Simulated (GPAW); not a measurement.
# BaTiO3 (Pm-3m): changed settings of a GW run in GPAW

A base run on BaTiO3 (Pm-3m), then changed inputs.

Method: PBE and many-body steps on it, plane waves, in GPAW 26.7.0.

## Step 1: Starting point

It takes space group Pm-3m (No. 221, cubic). Conventional cell: a = 4.006 Å, b = 4.006 Å, c = 4.006 Å, α = 90.00°, β = 90.00°, γ = 90.00°. Nearest to Ba lie 12 O at 2.83 Å. Nearest to Ti lie 6 O at 2.00 Å. Nearest to O lie 2 Ti at 2.00 Å and 4 Ba at 2.83 Å. Farther neighbours and most contacts between anions are not listed.

Coordinates:

```xyz
5
Lattice="4.0060 0.0000 0.0000 0.0000 4.0060 0.0000 0.0000 0.0000 4.0060" Properties=species:S:1:pos:R:3 pbc="T T T"
Ba    2.0030    2.0030    2.0030
Ti    0.0000    0.0000    0.0000
O     2.0030    0.0000    0.0000
O     0.0000    2.0030    0.0000
O     0.0000    0.0000    2.0030
```

The cell and positions come from the Crystallography Open Database and are kept as given unless a step says otherwise. Spin-orbit coupling is left out unless a step names it.

## Step 2: Base

This step: GPAW 26.7.0; G0W0 on PBE, plane waves, PAW.

Now the one-shot GW correction: screening in the RPA, then the self-energy of the levels asked for.

run.py

```python
import json
import numpy as np
from gpaw.mpi import world
from gpaw.response.g0w0 import G0W0

gw = G0W0('full.gpw',
    filename='gw',
    kpts=[0, 9],
    bands=(18, 22),
    ecut=175,
    nbands=337,
    integrate_gamma='WS',
    mpa={'npoles': 4, 'wrange': [0, 40], 'varpi': 20.0, 'eta0': 0.01, 'eta_rest': 1.0, 'alpha': 1})
gw.calculate()
res = {mode: {k: v for k, v in r.items() if k != 'sigma_eskwn'}
       for mode, r in gw.all_results.items()}

if world.rank == 0:
    with open('result.json', 'w') as f:
        json.dump(res, f, default=lambda x: x.tolist())
```

Run with:

```console
$ mpirun -n 4 gpaw python run.py
```

Numbers of over 12 decimals in the logs are rounded to 6 here.

The program printed:

```text
Using integrator: PointIntegrator
FrequencyGridDescriptor(from 0.000+0.010j to 40.000+20.000j eV, 8 points)
Nonperiodic BCs:  [False False False]
Using integrator: PointIntegrator
FrequencyGridDescriptor(from 0.000+0.010j to 40.000+20.000j eV, 8 points)
Nonperiodic BCs:  [False False False]
  ___  _ _ _
 |   || | | |
 | | || | | |
 |__ ||_____|
 |___|

BZ k-points: Symmetries present (total): 48

  [... matrices ...]
64 k-points: 4 x 4 x 4 Monkhorst-Pack grid + [1/8,1/8,1/8]
10 k-points in the irreducible part of the Brillouin zone
       k-points in crystal coordinates                weights
   0:     0.00000000    0.00000000    0.00000000          1/64
   1:     0.25000000    0.00000000    0.00000000          6/64
   2:     0.25000000    0.25000000    0.00000000         12/64
   3:     0.25000000    0.25000000    0.25000000          8/64
   4:     0.50000000    0.00000000    0.00000000          3/64
   5:     0.50000000    0.25000000    0.00000000         12/64
   6:     0.50000000    0.25000000    0.25000000         12/64
   7:     0.50000000    0.50000000    0.00000000          3/64
   8:     0.50000000    0.50000000    0.25000000          6/64
   9:     0.50000000    0.50000000    0.50000000          1/64

Distributing spins, k-points and bands (1 x 2 x 4) over 4 processes
Number of blocks: 1

Quasi particle states:
k-points (IBZ indices): [0, 9]
Band range: (18, 22)
  [... matrices ...]
Computational parameters:
Plane wave cut-off: 175 eV
Number of bands: 337
Coulomb cutoff: None
Broadening: 0.1 eV

fxc modes: GW
Kernel: RPA
Using multipole approximation:
  Number of poles: 4
  Energy range: Re(E[-1]) = 1.470 Hartree
  Imaginary range: Im(E[-1]) = 0.735 Hartree
  Imaginary shift: Im(E[1]) = 0.037 Hartree
  Imaginary Origin shift: Im(E[0])= 0.000 Hartree
Summing all q:

Calculating screened Coulomb potential
No Coulomb truncation
FrequencyGridDescriptor(from 0.000+0.010j to 40.000+20.000j eV, 8 points)
Removing empty qpoint cache files...

Calculating chi0 body with:
    Ground state adapter containing:
    Number of spins: 1
    Number of kpoints: 64
    Number of irreducible kpoints: 10
    Number of completely occupied states: 20
    Number of partially occupied states: 20
    Occupied states memory: 4.21875 M / cpu

    Linear response parametrization:
    q_c: [0.0, 0.0, 0.0]
    Number of frequency points: 8
    Planewave cutoff: 175.0
    Number of bands: 337
    Number of planewaves: 341
    Broadening (eta): 1e-06
    comm.size: 4
    kncomm.size: 4
    blockcomm.size: 1

    Memory estimate of potentially large arrays:
        chi0_wGG: 14.194458 M / cpu
Integrating chi0 body.

Symmetries of q_c:
    Direct symmetries (Uq -> q): 48
    Indirect symmetries (TUq -> q): 0
In total 48 allowed symmetries.

  [... matrices ...]
10 groups of equivalent kpoints. 84.375% reduction.

Integral kind: response function
Integrating chi0 head and wings.

Symmetries of q_c:
    Direct symmetries (Uq -> q): 48
    Indirect symmetries (TUq -> q): 0
In total 48 allowed symmetries.

  [... matrices ...]
10 groups of equivalent kpoints. 84.375% reduction.

Integral kind: response function wings

Calculating chi0 body with:
    Ground state adapter containing:
    Number of spins: 1
    Number of kpoints: 64
    Number of irreducible kpoints: 10
    Number of completely occupied states: 20
    Number of partially occupied states: 20
    Occupied states memory: 4.21875 M / cpu

    Linear response parametrization:
[... the further q-points ...]

Results:
f:      Occupation numbers
eps:     KS-eigenvalues [eV]
vxc:     KS vxc [eV]
exx:     Exact exchange [eV]
sigma:   Self-energies [eV]
dsigma:  Self-energy derivatives
Z:       Renormalization factors
qp:      QP-energies [eV]

k-point 0 (0): (0.000, 0.000, 0.000)                GW
band       f     eps     vxc     exx   sigma  dsigma       Z      qp
                                                                   GW
  18   1.000   7.503 -21.292 -25.973   4.452  -0.402   0.713   7.341
  19   1.000   7.503 -21.292 -25.974   4.452  -0.402   0.713   7.339
  20   0.000   9.422 -20.230 -12.625  -5.652  -0.382   0.724  10.834
  21   0.000   9.422 -20.230 -12.625  -5.652  -0.382   0.724  10.834

k-point 1 (9): (0.500, 0.500, 0.500)                GW
band       f     eps     vxc     exx   sigma  dsigma       Z      qp
                                                                   GW
  18   1.000   7.641 -20.823 -25.880   4.809  -0.422   0.703   7.467
  19   1.000   7.641 -20.823 -25.881   4.809  -0.422   0.703   7.466
  20   0.000  11.824 -23.759 -14.713  -6.781  -0.528   0.654  13.306
  21   0.000  11.824 -23.759 -14.713  -6.781  -0.528   0.654  13.306
```

Elapsed: 26 min, on 4 MPI ranks of AMD EPYC 7571, shared host; peak memory 2.3 GiB.

This step gave:

```yaml
g0w0_gap_on_the_points_computed: 3.367 eV
least_direct_g0w0_gap_on_the_computed_points: 3.493 eV
z_at_the_valence_top: 0.7032
z_at_the_conduction_bottom: 0.7236
starting_gap_on_the_mesh: 1.781 eV
k_of_the_valence_top: 0.5, 0.5, 0.5
k_of_the_conduction_bottom: 0, 0, 0
```

The gap on the mesh goes from 1.78 eV to 3.37 eV, a correction of +1.59 eV.

## Step 3: Number of poles

Edit run.py of step 2 so:

```diff
@@ -12,3 +12,3 @@
     integrate_gamma='WS',
-    mpa={'npoles': 4, 'wrange': [0, 40], 'varpi': 20.0, 'eta0': 0.01, 'eta_rest': 1.0, 'alpha': 1})
+    mpa={'npoles': 3, 'wrange': [0, 30], 'varpi': 20.0, 'eta0': 0.01, 'eta_rest': 1.0, 'alpha': 1})
 gw.calculate()
```

Run with:

```console
$ mpirun -n 4 gpaw python run.py
```

The program printed:

```text
Using integrator: PointIntegrator
FrequencyGridDescriptor(from 0.000+0.010j to 30.000+20.000j eV, 6 points)
Nonperiodic BCs:  [False False False]
Using integrator: PointIntegrator
FrequencyGridDescriptor(from 0.000+0.010j to 30.000+20.000j eV, 6 points)
Nonperiodic BCs:  [False False False]
  ___  _ _ _
 |   || | | |
 | | || | | |
 |__ ||_____|
 |___|

BZ k-points: Symmetries present (total): 48

  [... matrices ...]
64 k-points: 4 x 4 x 4 Monkhorst-Pack grid + [1/8,1/8,1/8]
10 k-points in the irreducible part of the Brillouin zone
       k-points in crystal coordinates                weights
   0:     0.00000000    0.00000000    0.00000000          1/64
   1:     0.25000000    0.00000000    0.00000000          6/64
   2:     0.25000000    0.25000000    0.00000000         12/64
[...]
8:     0.50000000    0.50000000    0.25000000          6/64
   9:     0.50000000    0.50000000    0.50000000          1/64

Distributing spins, k-points and bands (1 x 2 x 4) over 4 processes
Number of blocks: 1

Quasi particle states:
k-points (IBZ indices): [0, 9]
Band range: (18, 22)
  [... matrices ...]
Computational parameters:
Plane wave cut-off: 175 eV
Number of bands: 337
Coulomb cutoff: None
Broadening: 0.1 eV

fxc modes: GW
Kernel: RPA
Using multipole approximation:
  Number of poles: 3
  Energy range: Re(E[-1]) = 1.102 Hartree
  Imaginary range: Im(E[-1]) = 0.735 Hartree
  Imaginary shift: Im(E[1]) = 0.037 Hartree
  Imaginary Origin shift: Im(E[0])= 0.000 Hartree
Summing all q:

Calculating screened Coulomb potential
No Coulomb truncation
FrequencyGridDescriptor(from 0.000+0.010j to 30.000+20.000j eV, 6 points)
Removing empty qpoint cache files...

Calculating chi0 body with:
    Ground state adapter containing:
    Number of spins: 1
[...]
Number of frequency points: 6
    Planewave cutoff: 175.0
    Number of bands: 337
    Number of planewaves: 341
    Broadening (eta): 1e-06
    comm.size: 4
    kncomm.size: 4
    blockcomm.size: 1

    Memory estimate of potentially large arrays:
        chi0_wGG: 10.645844 M / cpu
Integrating chi0 body.

Symmetries of q_c:
    Direct symmetries (Uq -> q): 48
    Indirect symmetries (TUq -> q): 0
In total 48 allowed symmetries.

  [... matrices ...]
10 groups of equivalent kpoints. 84.375% reduction.

Integral kind: response function
Integrating chi0 head and wings.

Symmetries of q_c:
    Direct symmetries (Uq -> q): 48
    Indirect symmetries (TUq -> q): 0
In total 48 allowed symmetries.

  [... matrices ...]
10 groups of equivalent kpoints. 84.375% reduction.

Integral kind: response function wings

Calculating chi0 body with:
    Ground state adapter containing:
    Number of spins: 1
    Number of kpoints: 64
    Number of irreducible kpoints: 10
    Number of completely occupied states: 20
    Number of partially occupied states: 20
    Occupied states memory: 4.21875 M / cpu

    Linear response parametrization:
[... the further q-points ...]

Results:
f:      Occupation numbers
eps:     KS-eigenvalues [eV]
vxc:     KS vxc [eV]
exx:     Exact exchange [eV]
sigma:   Self-energies [eV]
dsigma:  Self-energy derivatives
Z:       Renormalization factors
qp:      QP-energies [eV]

k-point 0 (0): (0.000, 0.000, 0.000)                GW
band       f     eps     vxc     exx   sigma  dsigma       Z      qp
                                                                   GW
  18   1.000   7.503 -21.292 -25.973   4.946  -0.433   0.698   7.688
  19   1.000   7.503 -21.292 -25.974   4.946  -0.433   0.698   7.687
  20   0.000   9.422 -20.230 -12.625  -5.785  -0.430   0.699  10.694
[...]
k-point 1 (9): (0.500, 0.500, 0.500)                GW
band       f     eps     vxc     exx   sigma  dsigma       Z      qp
                                                                   GW
[...]
20   0.000  11.824 -23.759 -14.713  -7.040  -0.559   0.641  13.110
  21   0.000  11.824 -23.759 -14.713  -7.040  -0.559   0.641  13.110
```

Run time: 21 min. Hardware: 4 MPI ranks; peak memory 2.3 GiB; 82 min of CPU time.

This step gave:

* G0W0 gap on the points computed: 2.873 eV
* least direct G0W0 gap on the computed points: 3.005 eV
* Z at the valence top: 0.6887
* Z at the conduction bottom: 0.6991
* starting gap on the mesh: 1.781 eV
* k of the valence top: 0.5, 0.5, 0.5
* k of the conduction bottom: 0, 0, 0

Against G0W0 in GPAW (4×4×4 mesh, 337 bands, screening to 175 eV, multipole), the gap moves by −0.495 eV.

## Step 4: Side by side

Times are wall times on 4 MPI ranks of AMD EPYC 7571, shared host. The host was busy with other work, so they are no guide to cost.

```
            run   mesh  bands  screening cutoff (eV)  DFT gap (eV)  gap on the mesh (eV)  direct (eV)    time
           base  4×4×4    337                    175         1.781                 3.367        3.493  26 min
number of poles  4×4×4    337                    175         1.781                 2.873        3.005  21 min
```

## Step 5: Summary of results

```yaml
base: 3.367 eV
number_of_poles: 2.873 eV
known_limits: not at the basis limit; no spin-orbit coupling; coarse k mesh
```

**Reading.** Number of poles: −0.495 eV against base. Bands and cutoff are finite, so the gap is not at the basis limit. The miss can reach some tenths of an eV and take either sign; the mesh is an error of its own. These stock PAW sets were not made for GW. In the G0W0 runs levels were corrected at 2 k points alone, so a gap called «on the mesh» is the least over those, and an edge elsewhere would be missed. The 4×4×4 mesh is coarse for this cell, which bears on the long-range parts of exchange and screening. This is the ideal cubic cell; many perovskites, halides above all, are cubic only on average, and local tilts or off-centring can widen the gap. The many-body steps are scalar-relativistic: spin-orbit coupling is not in them.

[Paths, hosts, dates, memory and timing lines, banners, echoed tables and standing remarks are left out of the program output.]

[Logs are printed without paths, hosts, clocks, repeated set-up lines and the standing remarks that a program may print on its own settings, such as how far it seeks lower states.]

[Runs of the session that timed out or met a known fault of the program may be left out.]

[Hosts, paths, dates, database ids (printed as entryN), source tags and the programs' standing remarks are cut or masked in the printed files.]
